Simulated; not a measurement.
# Charge state 0 of Ag_Li in LiF (Fm-3m), part 2 of 2

One charge state (0) of a substitutional impurity in LiF (Fm-3m), run in a cell of 54 host atoms with 1 Li taken out and 1 Ag put in.

Plane-wave PAW DFT, PBEsol; relaxation and single points of a defect supercell.

So far: Set-up; Geometry, PBEsol.

## Step 3: Single point

Level of this step: plane-wave PAW DFT, PBEsol; single point of a neutral defect supercell on the structure relaxed with PBEsol; PAW set soft_1.

Defect states can disperse in a cell of this size, so the energy is taken again at a 2×2×2 shifted mesh, on the relaxed structure. This run also reports how far each state near the gap is spread.

The sampling is now a 2×2×2 shifted mesh.

Contents of q0.point/input.yaml:

```yaml
crystal:
  checkpoint: "../q0.relax.run"
  host: checkpoint
basis:
  ecutwfc: 420
  xc_grid: 2
hamiltonian:
  xc: pbesol
  pseudopotentials: { kind: paw, paw: { folder: soft_1 }, xc_functional: pbe }
kpoints:
  mp_grid: { grid: [2, 2, 2], shift: [0.5, 0.5, 0.5] }
scf:
  occupations: { method: fermi_dirac, width: 0.01 }
  max_iter: 100
output:
  forces: true
  eigenvalues: true
  charged_corrections:
    epsilon: 2.09
    static_epsilon: 9.46
    defect_position: [0.666667, 0.666667, 0.333333]
  eigenstates: { localisation: true }
  populations: true
  band_densities: [{ bands: [v1, v1] }, { bands: [c1, c1] }]
  write_density: true
  write_potential: true
  volumetric_format: npy
checkpoint:
  read: "../q0.relax.run"
  write: "../q0.point.run"
  compress: false
  write_wavefunctions: false
  write_every: 100000
```

Started as:

```bash
dft run input.yaml --threads 4 --pin off --max-ram 7536MiB --backend cpu --events-out ev --progress --plain --runs-dir out
```

Numbers of over 12 decimals in the logs are rounded to 6 here.

What it wrote:

```text
[...]
crystal.checkpoint: the structure is that of <dir>, a `relax` run, at its step 7: its result, under pbesol at a charge of 0 e; 54 atoms read, 0 with a starting moment; crystal.structure_sha256 for this input is
[...]
Crystal: 54 atoms, lattice volume = 434.138 Å³
Basis set: ecut = 420 eV, 8441 PW (Γ), exchange–correlation on 120×120×120 points (8 copies of the dense FFT grid, shifted against one another)
Bands: 197, of which v1, the nominal top of the filled ones, is band 143 counted from 1 (142 counted from 0)
Symmetry: 1 space group operations
[...]
k-points: 4 of 8 (time reversal used)
[...]
Stability of the state it starts from, as read at its close in the unpolarized treatment: not read negative (Ritz values of 1 − χ₀K, real part plus size of imaginary part, from 1.0 to 1.5, by its mixing steps under no symmetry)
[...]
iter 1 solved again at ethr=8.15e-7 eV; its pass at ethr=3.10e-3 eV (dr2=2.33e-3 eV) is discarded
[...]
SCF iter   6: F=-34490.573788 eV  HF=-34490.573788 eV  |F-HF|=1.52e-9  |Δ(HF+E_count)|=   3.27e-9  Δρ=1.69e-6  dr2=7.95e-9  ethr=3.50e-11  ⟨swp⟩=18.0  Hψ=5359  notcnv=0
SCF 1 converged in 6 iterations: F = -34490.573788 eV  dr2 = 7.95e-9
[...]
SCF converged after 6 iterations
Free energy (F): -34490.573788 eV
[...]
Internal energy: -34490.573788 eV  (E = F + TS)
E sigma→0 (E₀):  -34490.573788 eV
Fermi energy:    6.908607 eV
[...]
--- Forces (eV/Å), atoms counted from 1 ---
  atom   1  Li    -0.00418381    -0.00597267    -0.00042946
  atom   2  F     -0.00647760    -0.00390898    -0.00377914
  [... 25 atoms left out ...]
  atom  28  F      0.00935056     0.00607682     0.00339081
  [... 3 atoms left out ...]
  atom  32  F      0.01060330     0.00500449     0.00730858
  [... 1 atom left out ...]
  atom  34  F     -0.00026531    -0.01223170    -0.01079589
  atom  35  Li    -0.00485814     0.00093528     0.00342303
  [... 8 atoms left out ...]
  atom  44  F      0.00398814     0.00610263     0.01191581
  [... 1 atom left out ...]
  atom  46  F     -0.00728960    -0.00014924    -0.01350226
  atom  47  Li    -0.00135297    -0.00089895     0.00064005
  [... 2 atoms left out ...]
  atom  50  F     -0.01485735    -0.00926256    -0.00016275
  atom  51  Ag    -0.00064259    -0.00257453    -0.00144555
  [... 1 atom left out ...]
  atom  53  Li    -0.00689758    -0.00696726    -0.00078829
  [... 1 atom left out ...]
  max |Σ_I F_I| component: 9.86e-6 eV/Å
--- Band table (eV) ---
[...]
[... further k-points left out ...]
--- Löwdin populations: 54 sites ---
  site symbol       q [e]
     0     Li      2.2208
     1      F      7.7208
  [... 25 atoms left out ...]
    27      F      7.6945
  [... 3 atoms left out ...]
    31      F      7.6946
  [... 1 atom left out ...]
    33      F      7.6945
    34     Li      2.2251
  [... 8 atoms left out ...]
    43      F      7.6945
  [... 1 atom left out ...]
    45      F      7.6944
    46     Li      2.2251
  [... 2 atoms left out ...]
    49      F      7.6945
    50     Ag     18.3037
  [... 1 atom left out ...]
    52     Li      2.2251
  [... 1 atom left out ...]
  spilling = 0.005688 (of n_electrons = 286.000000)
--- Band densities, each state counted as filled ---
  window                                       electrons  max residual (eV)  cut levels
  bands: [v1, v1]                               2.000000             3.4e-9           1
  bands: [c1, c1]                               2.000000             2.4e-4           0
```

It took 29 s on 4 threads of Arm Neoverse V1, shared host; peak memory 1.8 GiB.

In the SCF lines HF is the Harris–Foulkes energy and dr2 the Hartree energy of the density residual, in eV; the loop may stop once dr2 is under the threshold and the program's other checks hold. Hψ counts applications of the Hamiltonian.

Under PBEsol at a 2×2×2 shifted mesh the largest force component on this structure is 0.02 eV/Å.

From eigenstates.tsv, first k-point; energies on the run's zero. The participation number counts the atoms that a state is spread over, of 54; bands count from 0.

```tsv
spin	band	energy (eV)	occupation	participation	largest share on	share
both	137	1.627	2.00	26.4	F4	0.06
both	138	3.301	2.00	1.5	Ag51	0.81
both	139	3.301	2.00	1.5	Ag51	0.81
both	140	3.302	2.00	1.5	Ag51	0.81
both	141	4.663	2.00	1.9	Ag51	0.71
both	142	4.663	2.00	1.9	Ag51	0.71
both	143	9.138	0.00	9.5	Ag51	0.28
both	144	11.396	0.00	49.3	F6	0.04
both	145	11.872	0.00	40.7	Ag51	0.07
both	146	12.020	0.00	23.8	Ag51	0.11
both	147	12.022	0.00	23.8	Ag51	0.11
```

Under PBEsol at the first k-point of a 2×2×2 shifted mesh, the highest filled state is spread over 2 of 54 atoms, and the lowest empty one, 4.47 eV above it, is spread over 10 of 54 atoms.

Valence electrons by atom (Löwdin), nearest atoms first, with the excess over far atoms of the same element, which can also hold differences between inequivalent host sites (the log counts sites from 0):

```tsv
atom	distance from the centre (Å)	electrons	excess
Ag51	0.01	18.304	-
F46	2.24	7.694	-0.026
F34	2.24	7.694	-0.026
F28	2.24	7.695	-0.026
F50	2.25	7.694	-0.026
F44	2.25	7.695	-0.026
F32	2.25	7.695	-0.026
Li47	2.87	2.225	0.005
```

Smooth density of the highest filled band in the ac plane at fractional y = 0.667, through the centre, with atoms of Li and Ag within 0.45 Å of it.

Ten steps, logarithmic in the rise over the least value, from '0' (0.0 Å⁻³) to '9' (1.3 Å⁻³), each cell a mean:
```
000000000000000000000000
000000000000000000000000
000000000000000000000000
000000000000000000000000
000000000000000000000000
000000000000000000000000
000000000000000000000000
000000000000000000000000
000000000000000000000000
000000000000000000000000
000000000000000000000000
000000000000000000000000
000000000000123220000000
000000000000146653000000
000000000000147986300000
000000000000137998510000
000000000000025899620000
000000000000003577630000
000000000000000244420000
000000000000000011110000
000000000000000000000000
000000000000000000000000
000000000000000000000000
000000000000000000000000
```
Columns run along a (8.5 Å), rows up along c (8.5 Å). Atoms in or near the plane, at fractional coordinates: Li at (0.01, 0.99), Li at (0.01, 0.33), Li at (0.00, 0.67), Li at (0.33, 0.00), Li at (0.33, 0.33), Li at (0.33, 0.67), Li at (0.67, 0.99), Ag at (0.67, 0.33), Li at (0.67, 0.67).

Smooth density of the lowest empty band in the ac plane at fractional y = 0.667, through the centre, with atoms of Li and Ag within 0.45 Å of it.

Ten steps, logarithmic in the rise over the least value, from '_' (0.00 Å⁻³) to '@' (0.28 Å⁻³), each cell a mean:
```
::::__________________________..::..__........__
__..____________________________..______________
________________________________________________
________________________________________________
________________________________________________
________________________________________________
____________..::____......____....______________
______________::..__............::..____________
________________..::::--::--::::..______________
______________....::--========----::..__________
______________..::--==++++++++++==--::..________
______________..::--==++********++++--::..______
______________..::--==++************++--::..____
______________..::--==++****++++******++--::..__
..______________..--==++****==##**++****++--::__
::..________..::::::==++****++@@@@##****++==--..
....__________......--==******##@@##==****++--::
..__________________::--==****++++++++****++==::
..__________________..::--==**********##**++==--
....__________________..::--==************++==--
....____________________..::--==++++++++++++==--
....______________________..::--============--::
______________________________..::------------::
..____________________________......::::::::....
```
Columns run along a (8.5 Å), rows up along c (8.5 Å). Atoms in or near the plane, at fractional coordinates: Li at (0.01, 0.99), Li at (0.01, 0.33), Li at (0.00, 0.67), Li at (0.33, 0.00), Li at (0.33, 0.33), Li at (0.33, 0.67), Li at (0.67, 0.99), Ag at (0.67, 0.33), Li at (0.67, 0.67).

Electrostatic potential energy in the ac plane at fractional y = 0.667, through the centre, with atoms of Li and Ag within 0.45 Å of it. With pseudopotentials it is smooth inside the atoms' cores, unlike the true potential.

Ten even steps from '_' (-28 eV) to '@' (8 eV), each cell a mean:
```
__..**@@@@@@##--__..**@@@@@@##::__..**@@@@@@%%--
====**@@@@@@@@##++==##@@@@@@@@##====##@@@@@@@@##
%%%%%%@@@@@@@@@@%%%%%%@@@@@@@@@@%%%%%%@@@@@@@@@@
@@@@@@@@@@@@@@@@@@@@@@@@@@@@@@@@@@@@@@@@@@@@@@@@
@@@@@@@@@@@@@@@@@@@@@@@@@@@@@@@@@@@@@@@@@@@@@@@@
%%@@@@@@@@%%****%%@@@@@@@@%%##**##@@@@@@@@%%##**
--##@@@@@@%%==..--##@@@@@@%%==..::**@@@@@@%%++::
__--%%@@@@%%==____--%%@@@@@@++____--%%@@@@%%++__
__::**@@@@@@##--__::##@@@@@@%%--__::**@@@@@@##--
++==##@@@@@@@@%%++++##@@@@@@@@%%++++##@@@@@@@@%%
@@%%%%@@@@@@@@@@@@%%@@@@@@@@@@@@@@%%@@@@@@@@@@@@
@@@@@@@@@@@@@@@@@@@@@@@@@@@@@@@@@@@@@@@@@@@@@@@@
@@@@@@@@@@@@@@@@@@@@@@@@@@##****%%@@@@@@@@@@@@@@
%%@@@@@@@@%%####%%@@@@@@%%++::::==##@@@@@@@@####
--**@@@@@@%%==..--##@@@@%%==..--::--##@@@@%%++::
__::##@@@@%%==____==%%@@@@++::**##----%%@@@@**__
__..**@@@@@@##::__::##@@@@%%----**--::**@@@@%%==
++==##@@@@@@@@##====##@@@@@@##--::::::**@@@@@@%%
@@%%%%@@@@@@@@@@%%%%@@@@@@@@@@##++--==##@@@@@@@@
@@@@@@@@@@@@@@@@@@@@@@@@@@@@@@@@@@%%%%@@@@@@@@@@
@@@@@@@@@@@@@@@@@@@@@@@@@@@@@@@@@@@@@@@@@@@@@@@@
%%@@@@@@@@%%##**%%@@@@@@@@@@####%%@@@@@@@@@@####
--##@@@@@@%%==::--##@@@@@@%%++::==##@@@@@@%%++::
__--%%@@@@%%++____--%%@@@@%%==____--%%@@@@@@++__
```
Columns run along a (8.5 Å; values clipped at the 3rd and 97th percentile), rows up along c (8.5 Å). Atoms in or near the plane, at fractional coordinates: Li at (0.01, 0.99), Li at (0.01, 0.33), Li at (0.00, 0.67), Li at (0.33, 0.00), Li at (0.33, 0.33), Li at (0.33, 0.67), Li at (0.67, 0.99), Ag at (0.67, 0.33), Li at (0.67, 0.67).

From the caveats of place-levels on the PBEsol run of this state at a 2×2×2 shifted mesh, each cut to its opening words:

- charge 0: its alignment with the host at atomic sites is doubtful: the cell is too small to show whether the defect's potential has decayed: take a larger one

## Step 4: Results

```yaml
charge: 0
total_moment: none, the run has no spin polarisation
energy_gained_in_the_first_finished_relaxation_of_this_state_as_set_up: 3.74 eV, from the randomly displaced start
largest_displacement_from_the_ideal_sites: 0.24 Å
neighbours_of_ag51: F 2.24, F 2.24, F 2.24, F 2.25, F 2.25, F 2.25 Å
move_of_ag51_off_its_site: 0.00 Å
highest_filled_state_at_the_first_k_point: spread over 2 of 54 atoms
lowest_empty_state_at_the_first_k_point: 4.47 eV above it, spread over 10 of 54 atoms
```

At charge 0 the cell relaxes by 3.74 eV from its start (a figure that depends in part on that start) in its first finished relaxation; after the last one (PBEsol) atoms stand up to 0.24 Å from the ideal sites; at the first k-point the highest filled state is spread over 2 of 54 atoms and the lowest empty one lies 4.47 eV above it. place-levels (PBEsol) holds charge 0 at 0 μB, and puts (+1/0) at 2.13 eV and (0/−1) at 7.52 eV above the valence top, with a gap of 9.06 eV. The energy fell by 3.745 eV from the randomly displaced start; against the sites as typed, F46 ends farthest off, by 0.24 Å, once the mean shift is taken out. Limits: the images are only 8.5 Å apart; PBEsol makes the gap too small and tends to spread out bound carriers; spin–orbit coupling, which can matter with heavy atoms, is left out.

[Logs are printed without paths, hosts, clocks, repeated set-up lines and the standing remarks that a program may print on its own settings, such as how far it seeks lower states.]

[Hosts, paths, dates, database ids (printed as entryN), source tags and the programs' standing remarks are cut or masked in the printed files.]

[A defect's name tells the site on which it was built; relaxed atoms can leave that site.]

[For some hosts the program warned that the k-mesh of the response run may be too coarse for force constants and the static dielectric constant; such warnings are not shown here.]
